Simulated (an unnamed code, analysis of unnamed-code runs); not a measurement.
# A defect in a sheet: V_H in monolayer CaHBr

Question: what does V_H cost in monolayer CaHBr, which spin state does it take, and where do its states lie against the vacuum level? Model: a cell of 54 host atoms with 1 H taken out, with vacuum above and below.

Calculated with the unnamed code; plane-wave PAW DFT, PBE, LDA and PBEsol; supercells relaxed in a periodic cell with vacuum, the primitive cell and the final single points with the Coulomb interaction cut along the normal.

Report form: the programs' logs are mostly left out.

## 1. The structure

The cell holds 53 atoms: 18 Ca, 17 H and 18 Br. Its edges and angles: a = 11.489 Å, b = 11.489 Å, c = 38.000 Å, α = 90.0°, β = 90.0°, γ = 90.0°. It derives from CaHBr (CaHBr monolayer (from P4/nmm)), repeated 3×3×1. Vacuum lies along c. Nearest the centre at fractional (0.500, 0.667, 0.500): Ca32 at 2.31 Å, Ca48 at 2.31 Å, Ca31 at 2.31 Å, Ca26 at 2.31 Å, H51 at 2.71 Å, H33 at 2.71 Å, H45 at 2.71 Å, H28 at 2.71 Å.

As a file:

```xyz
53
Lattice="11.4891 0.0000 0.0000 0.0000 11.4891 0.0000 0.0000 0.0000 38.0000" Properties=species:S:1:pos:R:3
Ca    0.0000    0.0000   20.2971
Ca    1.9149    1.9149   17.7029
H     1.9149    0.0000   19.0000
H     0.0000    1.9149   19.0000
Br    1.9149    1.9149   21.6770
Br    0.0000    0.0000   16.3230
Ca    0.0000    3.8297   20.2971
Ca    1.9149    5.7446   17.7029
H     1.9149    3.8297   19.0000
H     0.0000    5.7446   19.0000
Br    1.9149    5.7446   21.6770
Br    0.0000    3.8297   16.3230
Ca    0.0000    7.6594   20.2971
Ca    1.9149    9.5743   17.7029
H     1.9149    7.6594   19.0000
H     0.0000    9.5743   19.0000
Br    1.9149    9.5743   21.6770
Br    0.0000    7.6594   16.3230
Ca    3.8297    0.0000   20.2971
Ca    5.7446    1.9149   17.7029
H     5.7446    0.0000   19.0000
H     3.8297    1.9149   19.0000
Br    5.7446    1.9149   21.6770
Br    3.8297    0.0000   16.3230
Ca    3.8297    3.8297   20.2971
Ca    5.7446    5.7446   17.7029
H     5.7446    3.8297   19.0000
H     3.8297    5.7446   19.0000
Br    5.7446    5.7446   21.6770
Br    3.8297    3.8297   16.3230
Ca    3.8297    7.6594   20.2971
Ca    5.7446    9.5743   17.7029
H     3.8297    9.5743   19.0000
Br    5.7446    9.5743   21.6770
Br    3.8297    7.6594   16.3230
Ca    7.6594    0.0000   20.2971
Ca    9.5743    1.9149   17.7029
H     9.5743    0.0000   19.0000
H     7.6594    1.9149   19.0000
Br    9.5743    1.9149   21.6770
Br    7.6594    0.0000   16.3230
Ca    7.6594    3.8297   20.2971
Ca    9.5743    5.7446   17.7029
H     9.5743    3.8297   19.0000
H     7.6594    5.7446   19.0000
Br    9.5743    5.7446   21.6770
Br    7.6594    3.8297   16.3230
Ca    7.6594    7.6594   20.2971
Ca    9.5743    9.5743   17.7029
H     9.5743    7.6594   19.0000
H     7.6594    9.5743   19.0000
Br    9.5743    9.5743   21.6770
Br    7.6594    7.6594   16.3230
```

The cell's shortest repeat is 11.5 Å.

## 2. The perfect sheet

One layer is cut from the bulk crystal and relaxed, atoms and in-plane cell, with the Coulomb interaction cut along the normal so that the layer doesn't feel its images.

cell/input.yaml reads:

```yaml
crystal:
  lattice:
    - [3.858, 0.0, 0.0]
    - [0.0, 3.858, 0.0]
    - [0.0, 0.0, 29.22126]
  atoms:
    - { symbol: Ca, position: [0.0, 0.0, 0.5379019] }
    - { symbol: Ca, position: [0.5, 0.5, 0.4620981] }
    - { symbol: H, position: [0.5, 0.0, 0.5] }
    - { symbol: H, position: [0.0, 0.5, 0.5] }
    - { symbol: Br, position: [0.5, 0.5, 0.5893401] }
    - { symbol: Br, position: [0.0, 0.0, 0.4106599] }
  periodic: [true, true, false]
basis:
  ecutwfc: 420
  xc_grid: 2
hamiltonian:
  xc: pbe
kpoints:
  mp_grid: { grid: [9, 9, 1] }
scf:
  occupations: { method: fermi_dirac, width: 0.02 }
  max_iter: 100
relax:
  f_tol: 0.005
  max_steps: 60
  cell: {}
output:
  forces: true
checkpoint:
  write: "../cell.run"
  compress: false
  write_wavefunctions: false
  write_every: 100000
```

Run with:

```console
$ dft run input.yaml --threads 4 --pin off --max-ram 10362MiB --backend cpu --events-out ev --progress --plain --runs-dir out
```

Wall time 19 s (4 threads of Arm Neoverse V1, shared host); peak memory 0.79 GiB.

The in-plane vectors went from 3.858 and 3.858 Å, as in the bulk, to 3.830 and 3.830 Å; the layer is 5.35 Å thick between its outer atoms.

## 3. Does the sheet stay flat and symmetric?

The defect-free supercell is relaxed from atoms displaced by 0.08 Å at random. A buckling or a charge-density wave of the sheet itself would otherwise be counted to the defect.

pristine.relax/input.yaml reads:

```yaml
crystal:
  lattice:
    - [11.4891102675, 0.0, 0.0]
    - [0.0, 11.4891102675, 0.0]
    - [0.0, 0.0, 17.0]
  atoms:
    - { symbol: Ca, position: [0.0, 0.0, 0.5762996164] }
    - { symbol: Ca, position: [0.1666666667, 0.1666666667, 0.4237003836] }
    - { symbol: H, position: [0.1666666667, 0.0, 0.5] }
    - { symbol: H, position: [0.0, 0.1666666667, 0.5] }
[... 44 atom lines left out ...]
    - { symbol: Ca, position: [0.6666666667, 0.6666666667, 0.5762996164] }
    - { symbol: Ca, position: [0.8333333333, 0.8333333333, 0.4237003836] }
    - { symbol: H, position: [0.8333333333, 0.6666666667, 0.5] }
    - { symbol: H, position: [0.6666666667, 0.8333333333, 0.5] }
    - { symbol: Br, position: [0.8333333333, 0.8333333333, 0.6574693043] }
    - { symbol: Br, position: [0.6666666667, 0.6666666667, 0.3425306957] }
basis:
  ecutwfc: 420
  xc_grid: 2
hamiltonian:
  xc: pbe
kpoints:
  mp_grid: { grid: [1, 1, 1] }
scf:
  occupations: { method: fermi_dirac, width: 0.01 }
  max_iter: 100
output:
  forces: true
relax:
  f_tol: 0.015
  max_steps: 100
  random_displacement: { amplitude: 0.08, seed: 8716 }
```

It took 34 s on 4 threads; peak memory 1.8 GiB.

At the zone centre alone the symmetric supercell lies within 9 meV an atom of the primitive cell's dense mesh.

It ends 0.002 eV below the symmetric cell, so the symmetric sheet is kept as the host.

## 4. Band edges against the vacuum level

With the interaction cut along the normal, the potential far from the sheet is the zero of energy, so band edges and defect states of different cells share one scale, as long as a cell has no dipole along the normal.

host/input.yaml reads:

```yaml
crystal:
  lattice:
    - [3.8297034225, 0.0, 0.0]
    - [0.0, 3.8297034225, 0.0]
    - [0.0, 0.0, 38.0]
  atoms:
    - { symbol: Ca, position: [0.0, 0.0, 0.5341340389] }
    - { symbol: Ca, position: [0.5, 0.5, 0.4658659611] }
    - { symbol: H, position: [0.5, 0.0, 0.5] }
    - { symbol: H, position: [0.0, 0.5, 0.5] }
    - { symbol: Br, position: [0.5, 0.5, 0.570446794] }
    - { symbol: Br, position: [0.0, 0.0, 0.429553206] }
  periodic: [true, true, false]
basis:
  ecutwfc: 420
  xc_grid: 2
hamiltonian:
  xc: pbe
kpoints:
  mp_grid: { grid: [3, 3, 1] }
  band_path: { path: [VBM, CBM], npoints: 1 }
scf:
  occupations: { method: fixed }
  max_iter: 100
output:
  forces: true
  eigenvalues: true
  write_potential: true
  volumetric_format: npy
```

Wall time 5.4 s (4 threads); peak memory 0.6 GiB.

The band edges were searched for over the zone, on the density of this mesh. The valence top lies 6.85 eV and the conduction bottom 2.63 eV below the vacuum level: a gap of 4.22 eV.

## 5. Relaxing the neutral defect

Atoms start from random displacements, so no symmetry is imposed. The relaxation runs in a plain periodic cell, 19 Å high against 38 Å with the cut-off, with 14 Å between the perfect sheet and its image; that is cheaper, but a defect with a dipole feels the field of its images there. The electron count is odd, and the moment is held at 1 μB.

q0_M1.relax/input.yaml reads:

```yaml
crystal:
  lattice:
    - [11.48911027, 0.0, 0.0]
    - [0.0, 11.48911027, 0.0]
    - [0.0, 0.0, 19.0]
  atoms:
    - { symbol: Ca, position: [0.0, 0.0, 0.56826808] }
    - { symbol: Ca, position: [0.16666667, 0.16666667, 0.43173192] }
    - { symbol: H, position: [0.16666667, 0.0, 0.5] }
    - { symbol: H, position: [0.0, 0.16666667, 0.5] }
    - { symbol: Br, position: [0.16666667, 0.16666667, 0.64089359] }
    - { symbol: Br, position: [0.0, 0.0, 0.35910641] }
    - { symbol: Ca, position: [0.0, 0.33333333, 0.56826808] }
    - { symbol: Ca, position: [0.16666667, 0.5, 0.43173192] }
[... 41 atom lines left out ...]
    - { symbol: H, position: [0.83333333, 0.66666667, 0.5] }
    - { symbol: H, position: [0.66666667, 0.83333333, 0.5] }
    - { symbol: Br, position: [0.83333333, 0.83333333, 0.64089359] }
    - { symbol: Br, position: [0.66666667, 0.66666667, 0.35910641] }
basis:
  ecutwfc: 420
  xc_grid: 2
hamiltonian:
  xc: pbe
kpoints:
  mp_grid: { grid: [1, 1, 1] }
magnetization:
  spin_polarized: true
  initial_magnetization: 1
  spin_locking: { lock_magnetization: hard }
scf:
  occupations: { method: fixed }
  max_iter: 100
output:
  forces: true
relax:
  f_tol: 0.03
  max_steps: 80
  random_displacement: { amplitude: 0.03, seed: 8666 }
```

Elapsed: 53 s, on 4 threads; peak memory 2.8 GiB; 3.5 min of CPU time.

In the next tables energies count from the displaced start, and moves from the positions in the input.

Step by step:

```tsv
step	energy less that of the first step (eV)	largest force component (eV/Å)
1	0.0000	0.2809
2	0.1850	0.5784
3	-0.0895	0.0111
```

Relaxation step 2 was tried and not accepted.

The atoms that moved most (Å, from the sites as typed, ahead of the random displacement, the mean shift of all atoms taken out):

```tsv
atom	dx	dy	dz	length
Ca31	-0.024	-0.001	0.033	0.040
Ca48	0.024	0.001	0.032	0.040
Ca32	-0.001	0.023	-0.033	0.040
Ca26	0.000	-0.023	-0.032	0.039
H33	0.015	-0.013	0.001	0.020
H45	-0.013	0.014	-0.002	0.020
H28	0.013	0.014	-0.001	0.020
H51	-0.014	-0.014	-0.001	0.019
```

Neighbours of the ideal centre at the end:

```tsv
atom	distance (Å)
Ca48	2.347
Ca26	2.350
Ca32	2.351
Ca31	2.354
H45	2.685
H51	2.686
H28	2.691
H33	2.691
```

With the common shift of the atoms taken out, the largest displacement is 0.04 Å, and the sheet with its defect is 0.00 Å thicker than the perfect one.

## 6. Energies and states on the vacuum scale

Single points with the cut-off give energies without the images along the normal, and levels against the vacuum; the images in the plane remain.

The cell differs from the one that the last finished run ended in (c 19.000 → 38.000 Å).

q0_M1.point.pbe/input.yaml reads:

```yaml
crystal:
  lattice:
    - [11.48911027, 0.0, 0.0]
    - [0.0, 11.48911027, 0.0]
    - [0.0, 0.0, 38.0]
  atoms:
    - { symbol: Ca, position: [-0.00038774, 0.00022012, 0.53403364] }
    - { symbol: Ca, position: [0.16614735, 0.16675166, 0.46586407] }
[... 23 atom lines left out ...]
    - { symbol: Ca, position: [0.49965858, 0.49807738, 0.46499531] }
[... 4 atom lines left out ...]
    - { symbol: Ca, position: [0.33091067, 0.66667958, 0.53496707] }
    - { symbol: Ca, position: [0.49961222, 0.83535701, 0.46498417] }
[... 12 atom lines left out ...]
    - { symbol: H, position: [0.66515826, 0.50129218, 0.49992495] }
[... 2 atom lines left out ...]
    - { symbol: Ca, position: [0.66842375, 0.66678371, 0.5349648] }
[... 2 atom lines left out ...]
    - { symbol: H, position: [0.66515265, 0.83218458, 0.49995] }
[... 1 atom line left out ...]
    - { symbol: Br, position: [0.66591612, 0.66661108, 0.42972968] }
  periodic: [true, true, false]
basis:
  ecutwfc: 420
  xc_grid: 2
hamiltonian:
  xc: pbe
kpoints:
  mp_grid: { grid: [1, 1, 1] }
magnetization:
  spin_polarized: true
  initial_magnetization: 1
  spin_locking: { lock_magnetization: hard }
scf:
  occupations: { method: fixed }
  max_iter: 100
output:
  forces: true
  eigenvalues: true
  eigenstates: { localisation: true }
  populations: true
checkpoint:
  write: "../q0_M1.point.pbe.run"
  compress: false
  write_wavefunctions: false
  write_every: 100000
```

Wall time 1.9 min (4 threads); peak memory 6 GiB; 7.3 min of CPU time.

With the cut-off the largest force on the relaxed structure is 0.013 eV/Å, so the structure stays at rest.

States next to the filling edge at the first k-point, on the run's own zero (eigenstates.tsv). The participation number counts the atoms that a state is spread over, of 53; bands count from 0.

```tsv
spin	band	energy (eV)	occupation	participation	largest share on	share
down	155	-7.187	1.00	15.9	H44	0.15
down	156	-7.170	1.00	17.2	Br23	0.13
down	157	-7.160	1.00	15.8	H4	0.13
down	158	-7.160	1.00	15.5	H51	0.16
down	159	-7.159	1.00	16.4	H45	0.15
down	160	-6.871	1.00	27.3	H9	0.05
down	161	-2.825	0.00	9.6	Ca26	0.15
down	162	-2.603	0.00	40.0	Ca2	0.04
down	163	-2.147	0.00	34.6	Ca8	0.06
down	164	-2.147	0.00	34.6	Ca14	0.06
down	165	-2.145	0.00	32.4	Ca20	0.08
up	156	-7.171	1.00	17.2	Br23	0.13
up	157	-7.166	1.00	20.0	H51	0.09
up	158	-7.166	1.00	16.5	H33	0.12
up	159	-7.165	1.00	16.8	H45	0.12
up	160	-6.879	1.00	27.2	H9	0.05
up	161	-4.033	1.00	8.4	Ca26	0.16
up	162	-2.628	0.00	39.7	Ca31	0.04
up	163	-2.163	0.00	35.7	Ca36	0.06
up	164	-2.162	0.00	35.7	Ca43	0.05
up	165	-2.160	0.00	34.3	Ca13	0.07
up	166	-2.145	0.00	36.4	Ca1	0.06
```

Under PBE at the zone centre alone, the highest filled state is spin up, spread over 8 of 53 atoms, and the lowest empty one, 1.21 eV above it, is spin down, spread over 10 of 53 atoms.

Löwdin populations of the atoms near the centre, and their excess over far atoms of the same element, which can also hold differences between inequivalent host sites (the log counts sites from 0):

```tsv
atom	distance from the centre (Å)	electrons	excess
Ca48	2.35	8.478	0.060
Ca26	2.35	8.478	0.060
Ca32	2.35	8.478	0.060
Ca31	2.35	8.478	0.060
H45	2.69	1.678	-0.002
H51	2.69	1.678	-0.002
H28	2.69	1.678	-0.002
H33	2.69	1.678	-0.002
```

The largest moments in the atoms' spheres: Ca32 0.04, Ca26 0.04, Ca48 0.04, Ca31 0.04, Br35 0.01, Br34 0.01 μB.

Formation energy from total energies, with H (H2 molecule) as references:

```tsv
total moment (μB)	formation energy (eV)
1	1.36
```

Levels in the gap that spread over about a quarter of the atoms at most (wider ones, and those within about 0.1 eV of an edge, are left out):

```tsv
spin	occupation	above the perfect sheet's valence top (eV)	atoms it spreads over
down	0.00	4.03	9.6
up	1.00	2.82	8.4
```

## 7. The same structures under LDA

LDA on the structures relaxed with PBE shows how much of the energy belongs to the functional at a fixed structure; lattice and atoms are not at rest under it.

q0_M1.point.lda/input.yaml, as its differences from q0_M1.point.pbe/input.yaml of step 6:

```diff
@@ -26,3 +26,3 @@
 hamiltonian:
-  xc: pbe
+  xc: lda
 kpoints:
@@ -39,6 +39,4 @@
   eigenvalues: true
-  eigenstates: { localisation: true }
-  populations: true
 checkpoint:
-  write: "../q0_M1.point.pbe.run"
+  write: "../q0_M1.point.lda.run"
   compress: false
```

Elapsed: 96 s, on 4 threads; peak memory 5.6 GiB; 6.3 min of CPU time.

Formation energy from total energies, with H (H2 molecule) as references:

```tsv
total moment (μB)	formation energy (eV)
1	1.64
```

Against PBE the formation energy goes from 1.36 to 1.64 eV.

## 8. The same structures under PBEsol

PBEsol on the structures relaxed with PBE shows how much of the energy belongs to the functional at a fixed structure; lattice and atoms are not at rest under it.

q0_M1.point.pbesol/input.yaml, as its differences from q0_M1.point.lda/input.yaml of step 7:

```diff
@@ -26,3 +26,3 @@
 hamiltonian:
-  xc: lda
+  xc: pbesol
 kpoints:
@@ -40,3 +40,3 @@
 checkpoint:
-  write: "../q0_M1.point.lda.run"
+  write: "../q0_M1.point.pbesol.run"
   compress: false
```

Elapsed: 1.7 min, on 4 threads; peak memory 5.9 GiB.

Formation energy from total energies, with H (H2 molecule) as references:

```tsv
total moment (μB)	formation energy (eV)
1	1.43
```

Against PBE the formation energy goes from 1.36 to 1.43 eV.

## 9. What came out

```
valence top of the perfect sheet below vacuum                               : 6.85 eV
gap of the perfect sheet (PBE)                                              : 4.22 eV
largest displacement, common shift taken out                                : 0.04 Å
atoms nearest to the centre                                                 : Ca 2.35, Ca 2.35, Ca 2.35, Ca 2.35, H 2.69, H 2.69, H 2.69, H 2.69 Å
formation energy, elements as references (PBE)                              : 1.36 eV
formation energy, elements as references (LDA)                              : 1.64 eV
formation energy, elements as references (PBEsol)                           : 1.43 eV
moment of the lowest state among those obtained                             : 1 μB
levels over 0.1 eV inside the gap, on about a quarter of the atoms or fewer : 2
```

What this shows: Under PBE the neutral defect costs 1.36 eV against the perfect sheet and the elements' reference phases, with the moment held at 1 μB, the only one obtained. 2 localised Kohn–Sham levels lie inside the gap, counting those on about a quarter of the atoms or fewer and clear of the band edges; the highest filled one is 2.82 eV above the valence top; the lowest empty one is 0.19 eV below the conduction bottom. Across PBE, LDA and PBEsol the formation energy spans 0.28 eV on one structure. Keep in mind: the images lie 11.5 Å apart in the plane; semilocal functionals make the gap too small and spread bound carriers; Kohn–Sham levels are not transition levels, and excitons, strong in sheets, are left out; a free-standing sheet, no substrate.

[Logs are printed without paths, hosts, clocks, repeated set-up lines and the standing remarks that a program may print on its own settings, such as how far it seeks lower states.]

[Hosts, paths, dates, database ids (printed as entryN), source tags and the programs' standing remarks are cut or masked in the printed files.]

[Maps of the electrostatic potential energy from the unnamed code leave out the sawtooth potential of an applied field or a dipole correction, so their vacuum need not be flat.]
